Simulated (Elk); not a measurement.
# Which kernel shows the exciton? All-electron spectra of InP (F-43m)

Can a cheap TDDFT kernel stand in for the Bethe-Salpeter equation in InP (F-43m)?

Calculated with Elk 11.2.3 (patched build); PBE with a scissors shift, linear response and BSE, all-electron APW+lo.

### 1. Starting point

The structure is cubic, space group F-43m (No. 216). The conventional cell has a = 5.869 Å, b = 5.869 Å, c = 5.869 Å, α = 90.00°, β = 90.00°, γ = 90.00°. In has 4 P at 2.54 Å nearest. Nearest to P lie 4 In at 2.54 Å. Farther neighbours are not listed.

The cell and positions come from the Crystallography Open Database and are kept as given unless a step says otherwise.

### 2. Ground state

Input file elk.in:

```
tasks
  0

xctype
  20

rgkmax
  8.5

gmaxvr
  18.0

lmaxapw
  10

lmaxo
  8

nxlo
  2

lorbcnd
  .true.

autolinengy
  .true.

tshift
  .false.

ngridk
  6 6 6

swidth
  0.0005

maxscl
  80

sppath
  './'

avec
  -0.0000000000 5.5451178538 5.5451178538
  5.5451178538 -0.0000000000 5.5451178538
  5.5451178538 5.5451178538 -0.0000000000

atoms
  2
  'In.in'
  1
  0.0000000000 0.0000000000 0.0000000000
  'P.in'
  1
  0.2500000000 0.2500000000 0.2500000000
```

Launch:

```console
$ OMP_NUM_THREADS=8 elk > log
```

Numbers of over 12 decimals in the logs are rounded to 6 here.

Log:

```text
┌─────────────────────────┐
│ Elk code version 11.2.3 │
└─────────────────────────┘

All units are atomic (Hartree, Bohr, etc.)

┌─────────────────────────────────────────────────┐
│ Ground-state run starting from atomic densities │
└─────────────────────────────────────────────────┘

Lattice vectors :
  -0.000000000       5.545117854       5.545117854
   5.545117854      -0.000000000       5.545117854
   5.545117854       5.545117854      -0.000000000

Reciprocal lattice vectors :
 -0.5665511061      0.5665511061      0.5665511061
  0.5665511061     -0.5665511061      0.5665511061
  0.5665511061      0.5665511061     -0.5665511061

Unit cell volume      :    341.0062496
Brillouin zone volume :   0.7274066493

Muffin-tin inner radius fraction :   0.1000000000E-01

Nuclei treated as point charges

Species : 1 (In)
 parameters loaded from : In.in
 name : indium
 nuclear charge    :   -49.00000000
 electronic charge :    49.00000000
 atomic mass :    209300.4102
 muffin-tin radius :    2.574115336
 number of radial points in muffin-tin :   1193
 inner part over the whole radius :   0.9971819729E-02
 number on inner part of muffin-tin    :    850
 approximate nuclear radius :   0.8768807633E-04
 number of mesh points to nuclear radius :    427
 atomic positions (lattice), magnetic fields (Cartesian) :
  1 :   0.00000000  0.00000000  0.00000000    0.00000000  0.00000000  0.00000000

Species : 2 (P)
 parameters loaded from : P.in
 name : phosphorus
 nuclear charge    :   -15.00000000
 electronic charge :    15.00000000
 atomic mass :    56461.71230
 muffin-tin radius :    2.178097592
 number of radial points in muffin-tin :    793
 inner part over the whole radius :   0.9826438180E-02
 number on inner part of muffin-tin    :    553
 approximate nuclear radius :   0.6081821256E-04
 number of mesh points to nuclear radius :    249
 atomic positions (lattice), magnetic fields (Cartesian) :
  1 :   0.25000000  0.25000000  0.25000000    0.00000000  0.00000000  0.00000000

Total number of atoms per unit cell :    2
Total muffin-tin volume :    114.7284523
 ratio of muffin-tin to unit cell volume :   0.3364409082

Spin treatment :
 spin-unpolarised

Number of Bravais lattice symmetries :   48
Number of crystal symmetries         :   24
Crystal has no inversion symmetry
Complex Hermitian eigensolver will be used

k-point grid :      6     6     6
k-point offset :    0.000000000       0.000000000       0.000000000
k-point set is reduced with full crystal symmetry group
Total number of k-points :       22

Muffin-tin radius times maximum |G+k| :    8.500000000
 using average radius
Maximum |G+k| for APW functions       :    3.577280786
Maximum (1/2)|G+k|²                   :    6.398468911
Maximum |G| for potential and density :    18.00000000
Constant for pseudocharge density :   12
 order of it for each species :   19  19
[...]
core electron kinetic       :      6305.4316644965
 Coulomb                     :     -12565.928867710
 Coulomb potential           :     -10021.122133664
 nuclear-nuclear             :     -595.96089889727
 electron-nuclear            :     -13929.671596209
 Hartree                     :      1959.7036273971
 Madelung                    :     -7555.3678008776
 xc potential                :     -241.46710679952
 exchange                    :     -180.03952798028
 correlation                 :     -3.221230
 electron entropic           :    -0.10208029436474E-11
 total energy                :     -6225.7866846425

Difference between fixed linearisation and Fermi energies (dlefe) :  -0.1756233287

Density of states at Fermi energy :   0.1998766250E-06
 (states/Hartree/unit cell)

Estimated indirect band gap :   0.4839751738E-01
 from k-point 1 to k-point 1
Estimated direct band gap   :   0.4839751738E-01
 at k-point 1

Charges :
 core                        :    40.00000000
 valence                     :    24.00000000
 interstitial                :    3.216306870
 muffin-tins (core leakage)
  species : 1 (In)
   atom 1                    :    47.22051817     (  0.1560731238E-03)
  species : 2 (P)
   atom 1                    :    13.56317496     (  0.3493853812E-03)
 total in muffin-tins        :    60.78369313
 total calculated charge     :    63.99963035
 total charge                :    64.00000000
 error                       :   0.3696484214E-03

[... loops left out ...]

┌──────────────────┐
│ Loop number : 16 │
└──────────────────┘

Energies :
 Fermi                       :     0.175509
 sum of occupied eigenvalues :     -3733.4448449005
 electron kinetic            :      6524.2058605041
 core electron kinetic       :      6304.8969528722
 Coulomb                     :     -12566.317475032
 Coulomb potential           :     -10018.811293678
 nuclear-nuclear             :     -595.96089889727
 electron-nuclear            :     -13932.554419868
 Hartree                     :      1962.1978437328
 Madelung                    :     -7556.9118281933
 xc potential                :     -238.83941172688
 exchange                    :     -180.04132074081
 correlation                 :     -3.224699
 electron entropic           :    -0.10215238637162E-11
 total energy                :     -6225.3776346051

Difference between fixed linearisation and Fermi energies (dlefe) :  -0.1759601725

Density of states at Fermi energy :   0.1998776928E-06
 (states/Hartree/unit cell)

Estimated indirect band gap :   0.2528981386E-01
 from k-point 1 to k-point 1
Estimated direct band gap   :   0.2528981386E-01
 at k-point 1

Charges :
 core                        :    40.00000000
 valence                     :    24.00000000
 interstitial                :    3.286114091
 muffin-tins (core leakage)
  species : 1 (In)
   atom 1                    :    47.41259199     (  0.1505260277E-03)
  species : 2 (P)
   atom 1                    :    13.30129391     (  0.3552497362E-03)
 total in muffin-tins        :    60.71388591
 total calculated charge     :    63.99961277
 total charge                :    64.00000000
 error                       :   0.3872284717E-03

┌──────────────────────────────┐
│ Self-consistent loop stopped │
└──────────────────────────────┘

Warning : core states of species 1 leak from the muffin-tin :   0.1505260277E-03

Warning : core states of species 2 leak from the muffin-tin :   0.3552497362E-03

Wrote STATE.OUT
```

Run time: 12 s. Hardware: 8 threads of Arm Neoverse V2, shared host; peak memory 0.23 GiB; 57 s of CPU time.

Gap 0.69 eV, least direct gap 0.69 eV on this mesh.

### 3. TB09 potential

The TB09 potential is fitted to give wider gaps than a GGA at the cost of a density functional; the difference of the two least direct gaps sets the scissors shift.

elk.in, as its differences from that of step 2:

```diff
@@ -4,3 +4,3 @@
 xctype
-  20
+  100 208 12
 
@@ -18,9 +18,3 @@
 
-nxlo
-  2
-
 lorbcnd
-  .true.
-
-autolinengy
   .true.
@@ -37,3 +31,12 @@
 maxscl
-  80
+  35
+
+mixtype
+  3
+
+epspot
+  1.e-5
+
+epsengy
+  1.0
```

Launch:

```console
$ OMP_NUM_THREADS=8 elk > log
```

Log:

```text
┌─────────────────────────┐
│ Elk code version 11.2.3 │
└─────────────────────────┘

All units are atomic (Hartree, Bohr, etc.)

┌─────────────────────────────────────────────────┐
│ Ground-state run starting from atomic densities │
└─────────────────────────────────────────────────┘

Lattice vectors :
  -0.000000000       5.545117854       5.545117854
   5.545117854      -0.000000000       5.545117854
   5.545117854       5.545117854      -0.000000000

Reciprocal lattice vectors :
 -0.5665511061      0.5665511061      0.5665511061
[...]
species : 2 (P)
   atom 1                    :    13.35293863     (  0.3205469976E-03)
 total in muffin-tins        :    60.71197683
 total calculated charge     :    63.99969746
 total charge                :    64.00000000
 error                       :   0.3025430298E-03

Tran-Blaha '09 constant c :    1.220386684

┌──────────────────────────────┐
│ Self-consistent loop stopped │
└──────────────────────────────┘

Warning : core states of species 1 leak from the muffin-tin :   0.1419344825E-03

Warning : core states of species 2 leak from the muffin-tin :   0.3205469976E-03

Wrote STATE.OUT
[key lines of the parts left out:]
total energy                :     -6041.8710028225
```

It took 39 s on 8 threads; peak memory 0.3 GiB.

Gap 1.69 eV, least direct gap 1.69 eV on this mesh. The potential's own target was not met, but the gap had settled. The shift taken is 0.997 eV.

### 4. Shifted mesh for spectra

Spectra converge faster on a mesh shifted off the symmetry points, so the states are solved again there.

elk.in, as its differences from that of step 3:

```diff
@@ -4,3 +4,3 @@
 xctype
-  100 208 12
+  20
 
@@ -18,3 +18,9 @@
 
+nxlo
+  2
+
 lorbcnd
+  .true.
+
+autolinengy
   .true.
@@ -25,3 +31,3 @@
 ngridk
-  6 6 6
+  4 4 4
 
@@ -31,12 +37,9 @@
 maxscl
-  35
+  80
 
-mixtype
-  3
+vkloff
+  0.05 0.15 0.25
 
-epspot
-  1.e-5
-
-epsengy
-  1.0
+nempty
+  10
```

Launch:

```console
$ OMP_NUM_THREADS=8 elk > log
```

Log:

```text
┌─────────────────────────┐
│ Elk code version 11.2.3 │
└─────────────────────────┘

All units are atomic (Hartree, Bohr, etc.)

┌─────────────────────────────────────────────────┐
│ Ground-state run starting from atomic densities │
└─────────────────────────────────────────────────┘

Lattice vectors :
  -0.000000000       5.545117854       5.545117854
   5.545117854      -0.000000000       5.545117854
   5.545117854       5.545117854      -0.000000000

Reciprocal lattice vectors :
 -0.5665511061      0.5665511061      0.5665511061
[...]
species : 1 (In)
   atom 1                    :    47.41203696     (  0.1505186915E-03)
  species : 2 (P)
   atom 1                    :    13.30496495     (  0.3554737298E-03)
 total in muffin-tins        :    60.71700191
 total calculated charge     :    63.99960745
 total charge                :    64.00000000
 error                       :   0.3925538263E-03

┌──────────────────────────────┐
│ Self-consistent loop stopped │
└──────────────────────────────┘

Warning : core states of species 1 leak from the muffin-tin :   0.1505186915E-03

Warning : core states of species 2 leak from the muffin-tin :   0.3554737298E-03

Wrote STATE.OUT
[key lines of the parts left out:]
total energy                :     -6225.3759466838
```

Run time: 23 s. Hardware: 8 threads; peak memory 0.29 GiB.

Gap 1.17 eV, least direct gap 1.17 eV on this mesh.

### 5. Independent particles

The simplest spectrum: a sum over transitions, no local fields.

elk.in, as its differences from that of step 4:

```diff
@@ -1,3 +1,4 @@
 tasks
-  0
+  120
+  121
 
@@ -33,8 +34,2 @@
 
-swidth
-  0.0005
-
-maxscl
-  80
-
 vkloff
@@ -44,2 +39,20 @@
   10
+
+swidth
+  0.00551
+
+scissor
+  0.03665
+
+gmaxrf
+  2.5
+
+wplot
+  213 100 0
+  0.0 0.3927
+
+optcomp
+  1 1
+  2 2
+  3 3
```

Launch:

```console
$ OMP_NUM_THREADS=8 elk > log
```

Log:

```text
┌─────────────────────────────────┐
│ Elk code version 11.2.3 started │
└─────────────────────────────────┘

Info(readinput): the functional depends on the density's gradient
 muffin-tin radial points multiplied by    2.00000
 (not where nrmtscf is given)

┌────────────────────┐
│ Current task : 120 │
└────────────────────┘
Info(checkmt): changed muffin-tin radius of species 1 (In) from   2.6000 to   2.5741
Info(checkmt): changed muffin-tin radius of species 2 (P) from   2.2000 to   2.1781

Info(genpmat): 1 of 64 k-points
Info(genpmat): 2 of 64 k-points
[... further progress lines ...]

Info(writepmat):
 momentum matrix elements written to file PMAT.OUT

┌────────────────────┐
│ Current task : 121 │
└────────────────────┘
Info(dielectric): 1 of 64 k-points
Info(dielectric): 2 of 64 k-points
[... further progress lines ...]

Info(dielectric):
 dielectric tensor written to EPSILON_ij.OUT
 optical conductivity written to SIGMA_ij.OUT
 for components
  i = 1, j = 1
  i = 2, j = 2
  i = 3, j = 3

┌──────────────────┐
│ Elk code stopped │
└──────────────────┘
```

Wall time 1.5 s (8 threads); peak memory 0.16 GiB; 6.5 s of CPU time.

ε(0) = 11.80, tallest peak 35.4 at 5.27 eV.

### 6. RPA with local fields

Local fields come in through the Hartree kernel.

elk.in, as its differences from that of step 5:

```diff
@@ -1,4 +1,3 @@
 tasks
-  120
-  121
+  320
 
@@ -47,3 +46,3 @@
 gmaxrf
-  2.5
+  1.5
 
@@ -57,2 +56,5 @@
   3 3
+
+fxctype
+  1
```

Launch:

```console
$ OMP_NUM_THREADS=8 elk > log
```

Log:

```text
┌─────────────────────────────────┐
│ Elk code version 11.2.3 started │
└─────────────────────────────────┘

Info(readinput): the functional depends on the density's gradient
 muffin-tin radial points multiplied by    2.00000
 (not where nrmtscf is given)

┌────────────────────┐
│ Current task : 320 │
└────────────────────┘
Info(checkmt): changed muffin-tin radius of species 1 (In) from   2.6000 to   2.5741
Info(checkmt): changed muffin-tin radius of species 2 (P) from   2.2000 to   2.1781
Info(tddftlr): 1 of 64 k-points
Info(tddftlr): 2 of 64 k-points
[... further progress lines ...]

Info(tddftlr):
 Dielectric tensor written to EPSILON_TDDFT_ij.OUT
 Inverse written to EPSINV_TDDFT_ij.OUT
 Macroscopic part written to EPSM_TDDFT_ij.OUT
 for components
  i = 1, j = 1
  i = 2, j = 2
  i = 3, j = 3

 Faraday angle parameters Δδ and Δβ written to FARADAY.OUT
 MOKE Kerr angle written to KERR_TDDFT.OUT
 Magnetic linear dichroism (MLD) spectrum written to MLD.OUT

 Note that the q-vector is zero and therefore the head of the
 tensor is a 3 × 3 matrix and the wings are 3 × ngrf matrices

┌──────────────────┐
│ Elk code stopped │
└──────────────────┘
```

Elapsed: 3.2 s, on 8 threads; peak memory 0.17 GiB; 19 s of CPU time.

ε(0) = 11.20, tallest peak 30.1 at 5.32 eV.

### 7. Bootstrap kernel

The bootstrap kernel is long-ranged and tied to the screening, and can bind an exciton.

elk.in, as its differences from that of step 6:

```diff
@@ -58,3 +58,3 @@
 fxctype
-  1
+  210
```

Launch:

```console
$ OMP_NUM_THREADS=8 elk > log
```

Log:

```text
┌─────────────────────────────────┐
│ Elk code version 11.2.3 started │
└─────────────────────────────────┘

Info(readinput): the functional depends on the density's gradient
 muffin-tin radial points multiplied by    2.00000
 (not where nrmtscf is given)

┌────────────────────┐
│ Current task : 320 │
└────────────────────┘
Info(checkmt): changed muffin-tin radius of species 1 (In) from   2.6000 to   2.5741
Info(checkmt): changed muffin-tin radius of species 2 (P) from   2.2000 to   2.1781
Info(tddftlr): 1 of 64 k-points
Info(tddftlr): 4 of 64 k-points
[...]
Info(tddftlr): done 10 bootstrap iterations
 head of matrix v⁻¹⸍² f_xc v⁻¹⸍² :   0.7707321467E-01
  multiplied by -4π gives α :  -0.9685305800

Info(tddftlr):
 Dielectric tensor written to EPSILON_TDDFT_ij.OUT
 Inverse written to EPSINV_TDDFT_ij.OUT
 Macroscopic part written to EPSM_TDDFT_ij.OUT
 for components
  i = 1, j = 1
  i = 2, j = 2
  i = 3, j = 3

 Faraday angle parameters Δδ and Δβ written to FARADAY.OUT
 MOKE Kerr angle written to KERR_TDDFT.OUT
 Magnetic linear dichroism (MLD) spectrum written to MLD.OUT

 Note that the q-vector is zero and therefore the head of the
 tensor is a 3 × 3 matrix and the wings are 3 × ngrf matrices

┌──────────────────┐
│ Elk code stopped │
└──────────────────┘
```

It took 3.7 s on 8 threads; peak memory 0.17 GiB.

ε(0) = 12.02, tallest peak 30.0 at 5.27 eV.

### 8. Adiabatic LDA kernel

A local kernel lacks the 1/q² term that binds excitons in a solid.

elk.in, as its differences from that of step 7:

```diff
@@ -58,3 +58,3 @@
 fxctype
-  210
+  3
```

Launch:

```console
$ OMP_NUM_THREADS=8 elk > log
```

Log:

```text
┌─────────────────────────────────┐
│ Elk code version 11.2.3 started │
└─────────────────────────────────┘

Info(readinput): the functional depends on the density's gradient
 muffin-tin radial points multiplied by    2.00000
 (not where nrmtscf is given)

┌────────────────────┐
│ Current task : 320 │
└────────────────────┘
Info(checkmt): changed muffin-tin radius of species 1 (In) from   2.6000 to   2.5741
Info(checkmt): changed muffin-tin radius of species 2 (P) from   2.2000 to   2.1781
Info(tddftlr): 1 of 64 k-points
Info(tddftlr): 3 of 64 k-points
[... further progress lines ...]

Info(tddftlr):
 Dielectric tensor written to EPSILON_TDDFT_ij.OUT
 Inverse written to EPSINV_TDDFT_ij.OUT
 Macroscopic part written to EPSM_TDDFT_ij.OUT
 for components
  i = 1, j = 1
  i = 2, j = 2
  i = 3, j = 3

 Faraday angle parameters Δδ and Δβ written to FARADAY.OUT
 MOKE Kerr angle written to KERR_TDDFT.OUT
 Magnetic linear dichroism (MLD) spectrum written to MLD.OUT

 Note that the q-vector is zero and therefore the head of the
 tensor is a 3 × 3 matrix and the wings are 3 × ngrf matrices

┌──────────────────┐
│ Elk code stopped │
└──────────────────┘
```

Wall time 4.9 s (8 threads); peak memory 0.17 GiB; 21 s of CPU time.

ε(0) = 11.35, tallest peak 31.4 at 5.32 eV.

### 9. Inverse dielectric matrix

The static inverse dielectric matrix screens the electron-hole attraction in the next steps.

elk.in, as its differences from that of step 8:

```diff
@@ -1,3 +1,3 @@
 tasks
-  320
+  180
 
@@ -46,3 +46,3 @@
 gmaxrf
-  1.5
+  2.5
 
@@ -56,5 +56,2 @@
   3 3
-
-fxctype
-  3
```

Launch:

```console
$ OMP_NUM_THREADS=8 elk > log
```

Log:

```text
┌─────────────────────────────────┐
│ Elk code version 11.2.3 started │
└─────────────────────────────────┘

Info(readinput): the functional depends on the density's gradient
 muffin-tin radial points multiplied by    2.00000
 (not where nrmtscf is given)

┌────────────────────┐
│ Current task : 180 │
└────────────────────┘
Info(checkmt): changed muffin-tin radius of species 1 (In) from   2.6000 to   2.5741
Info(checkmt): changed muffin-tin radius of species 2 (P) from   2.2000 to   2.1781

Info(epsinv): 1 of 10 q-points
Info(epsinv): 2 of 10 q-points
[... further progress lines ...]

Info(writeepsinv):
 inverse RPA dielectric function, ϵ⁻¹(G,G',q,w), written to EPSINV.OUT

┌──────────────────┐
│ Elk code stopped │
└──────────────────┘
```

Run time: 42 s. Hardware: 8 threads; peak memory 0.18 GiB; 5.2 min of CPU time.

[end of part 1 of 2]

[Paths, hosts, dates, memory and timing lines, banners, echoed tables and standing remarks are left out of the program output.]

[Logs are printed without paths, hosts, clocks, repeated set-up lines and the standing remarks that a program may print on its own settings, such as how far it seeks lower states.]

[Runs of the session that timed out or met a known fault of the program may be left out.]

[Hosts, paths, dates, database ids (printed as entryN), source tags and the programs' standing remarks are cut or masked in the printed files.]
